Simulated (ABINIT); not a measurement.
# A GW chain in ABINIT: HgS (P3_221), part 3 of 3

Wanted: ground state, empty states, screening and self-energy for HgS (P3_221).

ABINIT 10.8.3; PBE and many-body steps on it, plane waves. Known limits of the many-body steps: not at the basis limit; screening head approximate; coarse k mesh.

So far. Step 3 (Bands along the symmetry lines): The gap is 1.674 eV, −0.014 eV from the run before at this level. Step 4 (Empty states on the mesh, 3×3×1 mesh, 276 bands): On this mesh the gap is 1.701 eV.

### 5. Screening, 3×3×1 mesh, 252 bands, screening to 95.2 eV

The RPA dielectric matrix is built and inverted for each q.

This step: RPA screening on PBE with spin-orbit coupling, plane waves, norm-conserving pseudopotentials.

Contents of run.abi:

```
acell 3*1.0 Angstrom
rprim 
  4.430708136521 0.000000000020 0.000000000000
  -2.215354068278 3.837105802972 0.000000000000
  0.000000000000 0.000000000000 9.745591000000
ntypat 2
znucl 80 16
natom 6
typat 1 1 1 2 2 2
xred 
  0.241550000000 0.000000000000 0.666666666667
  0.758450000000 0.758450000000 -0.000000000000
  0.000000000000 0.241550000000 0.333333333333
  0.543488000000 0.000000000000 0.166666666667
  0.456512000000 0.456512000000 0.500000000000
  0.000000000000 0.543488000000 0.833333333333
pp_dirpath "pseudos"
pseudos "Hg.upf, S.upf"
ecut 29
nspinor 2
ngkpt 3 3 1
nshiftk 1
shiftk 0 0 0
kptopt 1
chksymbreak 0
istwfk *1
occopt 1
irdwfk 1
optdriver 3
nband 252
ecuteps 3.5
inclvkb 0
awtr 1
symchi 1
indata_prefix "in"
outdata_prefix "out"
tmpdata_prefix "tmp"
```

Launch:

```bash
$ OMP_NUM_THREADS=1 mpirun -n 4 abinit run.abi > log
```

Numbers of over 12 decimals in the logs are rounded to 6 here.

What it wrote:

```text
.Version 10.8.3 of ABINIT. v10.8.2 released Aug 2026.

 Symmetries : space group P3_2 2 1 (#154); Bravais hP (primitive hexag.)
[... echo of the input left out ...]
== DATASET  1 ==================================================================
-   mpi_nproc: 4, omp_nthreads: 1 (-1 if OMP is not activated)

--- !DatasetInfo
iteration_state: {dtset: 1, }
dimensions: {natom: 6, nkpt: 3, mband: 252, nsppol: 1, nspinor: 2, nspden: 1, mpw: 8400, }
cutoff_energies: {ecut:  29.0, pawecutdg:  -1.0, }
electrons: {nelect:   7.80000000E+01, charge:   0.00000000E+00, occopt:   1.00000000E+00, tsmear:   1.00000000E-02, }

 SCREENING: Calculation of the susceptibility and dielectric matrices

 Based on a program developped by R.W. Godby, V. Olevano, G. Onida, and L. Reining.
 Incorporated in ABINIT by V. Olevano, G.-M. Rignanese, and M. Torrent.
.Using double precision arithmetic ; gwpc =  8

[... cell and pseudopotentials left out ...]
--------------------------------------------------------------------------------

 ==== K-mesh for the wavefunctions ====
 Number of points in the irreducible wedge :     3
[... list of points left out ...]
 Together with  6 symmetry operations and time-reversal symmetry
 yields     9 points in the full Brillouin Zone.

 ==== Q-mesh for the screening function ====
 Number of points in the irreducible wedge :     3
[... list of points left out ...]
 Together with  6 symmetry operations and time-reversal symmetry
 yields     9 points in the full Brillouin Zone.

 setmesh: FFT mesh size selected  =    27x   27x   72
          total number of points  =        52488

 vcoul_init : cutoff-mode = AUXILIARY_FUNCTION
 q-points for optical limit:   1
     1)      0.000010    0.000020    0.000030

- screening: taking advantage of time-reversal symmetry
- Maximum band index for partially occupied states nbvw = 78
- Remaining bands to be divided among processors   nbcw = 174
- Number of bands treated by each node ~43

 Number of electrons calculated from density =   78.0000; Expected =   78.0000
 average of density, n =  0.069761
 r_s =    1.5070
 omega_plasma =   25.4778 [eV]

 calculating chi0 at frequencies [eV] :
  1    0.000000E+00    0.000000E+00
  2    0.000000E+00    2.547781E+01

--------------------------------------------------------------------------------
  q-point number  1        q = ( 0.000000, 0.000000, 0.000000) [r.l.u.]
--------------------------------------------------------------------------------
[... chi0 elements left out ...]
 For q-point:  0.000010 0.000020 0.000030
  dielectric constant =   6.8522
  dielectric constant without local fields =   8.4194

  Average fulfillment of the sum rule on Im[epsilon] for q-point    1 :     47.53  [%]
[... wings left out ...]
  q-point number  2        q = ( 0.333333, 0.000000, 0.000000) [r.l.u.]
--------------------------------------------------------------------------------
[... chi0 elements left out ...]
  Average fulfillment of the sum rule on Im[epsilon] for q-point    2 :     50.35  [%]

 [... 1 further q-points ...]
```

The job ended after 63 s (4 MPI ranks of AMD EPYC 9R45, shared host; peak memory 3 GiB; 4.2 min of CPU time).

Numbers from this step:

```yaml
eps_infinity_with_local_fields_on_this_mesh_along_the_program_s_q_direction: 6.852
the_same_without_local_fields: 8.419
plasma_frequency: 25.48 eV
plane_waves_in_the_screening_matrix: 351
```

Local fields lower ε∞ by 19 %. On a Γ-centred mesh this coarse the value itself is usually too large, while a short band sum pulls it down.

### 6. Self-energy, 3×3×1 mesh, 252 bands, screening to 95.2 eV

The self-energy is evaluated for the states that the input lists, and the levels follow from it, in one-shot runs by the linearised quasiparticle equation.

This step: G0W0 on PBE with spin-orbit coupling, plane waves, norm-conserving pseudopotentials.

run.abi: that of step 5 with these lines changed.

```diff
@@ -28,8 +28,15 @@
 irdwfk 1
-optdriver 3
+optdriver 4
 nband 252
+gwcalctyp 0
+ecutsigx 29
+symsigma 0
+nkptgw 1
+kptgw 
+  0.0000000000 0.0000000000 0.0000000000
+bdgw 
+  75 82
 ecuteps 3.5
-inclvkb 0
-awtr 1
-symchi 1
+irdscr 1
+ppmodel 1
 indata_prefix "in"
```

What it wrote:

```text
.Version 10.8.3 of ABINIT. v10.8.2 released Aug 2026.

 Symmetries : space group P3_2 2 1 (#154); Bravais hP (primitive hexag.)
[... echo of the input left out ...]
== DATASET  1 ==================================================================
-   mpi_nproc: 4, omp_nthreads: 1 (-1 if OMP is not activated)

--- !DatasetInfo
iteration_state: {dtset: 1, }
dimensions: {natom: 6, nkpt: 3, mband: 252, nsppol: 1, nspinor: 2, nspden: 1, mpw: 8400, }
cutoff_energies: {ecut:  29.0, pawecutdg:  -1.0, }
electrons: {nelect:   7.80000000E+01, charge:   0.00000000E+00, occopt:   1.00000000E+00, tsmear:   1.00000000E-02, }

 SIGMA: Calculation of the GW corrections

 Based on a program developped by R.W. Godby, V. Olevano, G. Onida, and L. Reining.
 Incorporated in ABINIT by V. Olevano, G.-M. Rignanese, and M. Torrent.
.Using double precision arithmetic ; gwpc =  8

[... cell and pseudopotentials left out ...]
--------------------------------------------------------------------------------

 ==== K-mesh for the wavefunctions ====
 Number of points in the irreducible wedge :     3
[... list of points left out ...]
 Together with  6 symmetry operations and time-reversal symmetry
 yields     9 points in the full Brillouin Zone.

 ==== Q-mesh for screening function ====
 Number of points in the irreducible wedge :     3
[... list of points left out ...]
 Together with  6 symmetry operations and time-reversal symmetry
 yields     9 points in the full Brillouin Zone.

 vcoul_init : cutoff-mode = AUXILIARY_FUNCTION
 q-points for optical limit:   1
     1)      0.000010    0.000020    0.000030
 setmesh: FFT mesh size selected  =    36x   36x   90
          total number of points  =       116640

 Number of electrons calculated from density =   78.0000; Expected =   78.0000
 average of density, n =  0.069761
 r_s =    1.5070
 omega_plasma =   25.4778 [eV]

 === KS Band Gaps ===
  >>>> For spin  1
   Minimum direct gap =   1.7010 [eV], located at k-point      :   0.0000  0.0000  0.0000
   Fundamental gap    =   1.7010 [eV], Top of valence bands at :   0.0000  0.0000  0.0000
                                       Bottom of conduction at :   0.0000  0.0000  0.0000
 SIGMA fundamental parameters:
 PLASMON POLE MODEL  1
 number of plane-waves for SigmaX                 8355
 number of plane-waves for SigmaC and W            351
 number of plane-waves for wavefunctions          8355
 number of bands                                   252
 number of independent spin polarizations            1
 number of spinorial components                      2
 number of k-points in IBZ                           3
 number of q-points in IBZ                           3
 number of symmetry operations                       6
 number of k-points in BZ                            9
 number of q-points in BZ                            9
 number of frequencies for dSigma/dE                 9
 frequency step for dSigma/dE [eV]                0.25
 number of omega for Sigma on real axis              0
 max omega for Sigma on real axis  [eV]           0.00
 zcut for avoiding poles [eV]                     0.10

 EPSILON^-1 parameters (SCR file):
 dimension of the eps^-1 matrix on file            351
 dimension of the eps^-1 matrix used               351
 number of plane-waves for wavefunctions          8355
 number of bands                                   252
 number of q-points in IBZ                           3
 number of frequencies                               2
 number of real frequencies                          1
 number of imag frequencies                          1

 matrix elements of self-energy operator (all in [eV])

 Perturbative Calculation

--- !SelfEnergy_ee
iteration_state: {dtset: 1, }
kpoint     : [   0.000,    0.000,    0.000, ]
spin       : 1
KS_gap     :    1.701
QP_gap     :    2.780
Delta_QP_KS:    1.079
data: !SigmaeeData |
     Band     E0 <VxcDFT>   SigX SigC(E0)      Z dSigC/dE  Sig(E)    E-E0       E
       75   3.624 -14.214 -17.429   2.928   0.777  -0.287 -14.437  -0.224   3.400
       76   3.624 -14.214 -17.429   2.927   0.777  -0.287 -14.438  -0.224   3.400
       77   3.635 -14.205 -17.431   2.934   0.777  -0.287 -14.432  -0.227   3.408
       78   3.635 -14.205 -17.432   2.935   0.777  -0.287 -14.432  -0.227   3.408
       79   5.336 -14.461 -11.073  -2.320   0.799  -0.251 -13.608   0.853   6.189
       80   5.336 -14.461 -11.073  -2.320   0.799  -0.251 -13.608   0.853   6.188
       81   7.009 -11.450  -7.422  -3.116   0.811  -0.233 -10.710   0.739   7.749
       82   7.009 -11.450  -7.422  -3.116   0.811  -0.233 -10.710   0.740   7.749

== END DATASET(S) ==============================================================
================================================================================

 -outvars: echo values of variables after computation  --------
           etotal      0.0000000000E+00
            nband         252
             nkpt           3
          spgroup         154
 [... the other variables as echoed above ...]

 Calculation completed.
```

It took 44 s on 4 MPI ranks; peak memory 2 GiB.

This step gave:

```
G0W0 gap on the points computed              : 2.78 eV
starting gap on the mesh                     : 1.701 eV
k of the valence top                         : 0, 0, 0
k of the conduction bottom                   : 0, 0, 0
Z at the valence top                         : 0.777
Z at the conduction bottom                   : 0.799
least direct G0W0 gap on the computed points : 2.78 eV
```

The gap on the mesh goes from 1.70 eV to 2.78 eV, a correction of +1.08 eV.

Limits: finite bands, cutoff and mesh; screening head approximate; coarse k mesh. v1 is the top filled band, c1 the lowest empty one. Levels before and after the correction, in eV, zero at the valence-band top of each column:

```
           conduction bottom  valence top
Kohn-Sham               1.70         0.00
     G0W0               2.78         0.00
```

```
             level  energy (eV)
Kohn-Sham  Γ v4-v3       -0.011
Kohn-Sham  Γ v2-v1        0.000
Kohn-Sham  Γ c1-c2        1.701
Kohn-Sham  Γ c3-c4        3.374
     G0W0  Γ v4-v3       -0.008
     G0W0  Γ v2-v1        0.000
     G0W0  Γ c1-c2        2.781
     G0W0  Γ c3-c4        4.341
```

### 7. Where the time went

Times are wall times on the hardware named with each run, good to a factor of about two.

```
                          step     time  share  memory (GiB)
                  ground state  3.2 min   19 %          0.65
bands along the symmetry lines  7.6 min   44 %           1.4
      empty states on the mesh  4.6 min   27 %          0.56
                     screening     63 s    6 %           3.0
                   self-energy     44 s    4 %           2.0
```

### 8. What came out

* PBE gap: 1.67 eV, indirect (only 27 meV under the direct gap)
* G0W0 gap on the mesh: 2.78 eV
* G0W0 gap over the zone (rigid shift): 2.75 eV
* GW settings: 3×3×1 mesh, 252 bands, screening to 95.2 eV, Godby-Needs plasmon pole
* known limits: not at the basis limit; screening head approximate; coarse k mesh

What this shows: G0W0 moves the gap on the mesh from 1.70 eV to 2.78 eV (+1.08 eV), with Z of 0.78 and 0.80 at the edges. The mesh misses the band edges by 0.03 eV in all; a rigid shift gives 2.75 eV for the zone. Local fields lower the RPA ε∞ on this mesh from 8.42 to 6.85; a Γ-centred mesh this coarse tends to raise both, most where the direct gap is narrow, while a short band sum lowers them. Only 1 of the mesh's irreducible points was corrected, so a valley elsewhere could overtake. The dearest step here is «bands along the symmetry lines». Bands and cutoff are finite, so the gap is not at the basis limit. The miss can reach some tenths of an eV and take either sign; the mesh is an error of its own. In the G0W0 run levels were corrected at 1 k point alone, so a gap called «on the mesh» is the least over those, and an edge elsewhere would be missed. The 3×3×1 mesh is coarse for this cell, which bears on the long-range parts of exchange and screening. The long-wavelength limit of the screening leaves out the non-local commutator, which shifts ε∞.

[Paths, hosts, dates, memory and timing lines, banners, echoed tables and standing remarks are left out of the program output.]

[Logs are printed without paths, hosts, clocks, repeated set-up lines and the standing remarks that a program may print on its own settings, such as how far it seeks lower states.]

[Runs of the session that timed out or met a known fault of the program may be left out.]

[Hosts, paths, dates, database ids (printed as entryN), source tags and the programs' standing remarks are cut or masked in the printed files.]

[G0W0 gaps are taken among the corrected bands and points alone; a level outside them can change the order at an edge.]

[Where the unnamed code stands beside ABINIT at settings called matched, ABINIT's density can come from a denser mesh and the files from another edition; pairs whose starting gaps differed by over 0.03 eV were left out, so agreement reads better than it is.]
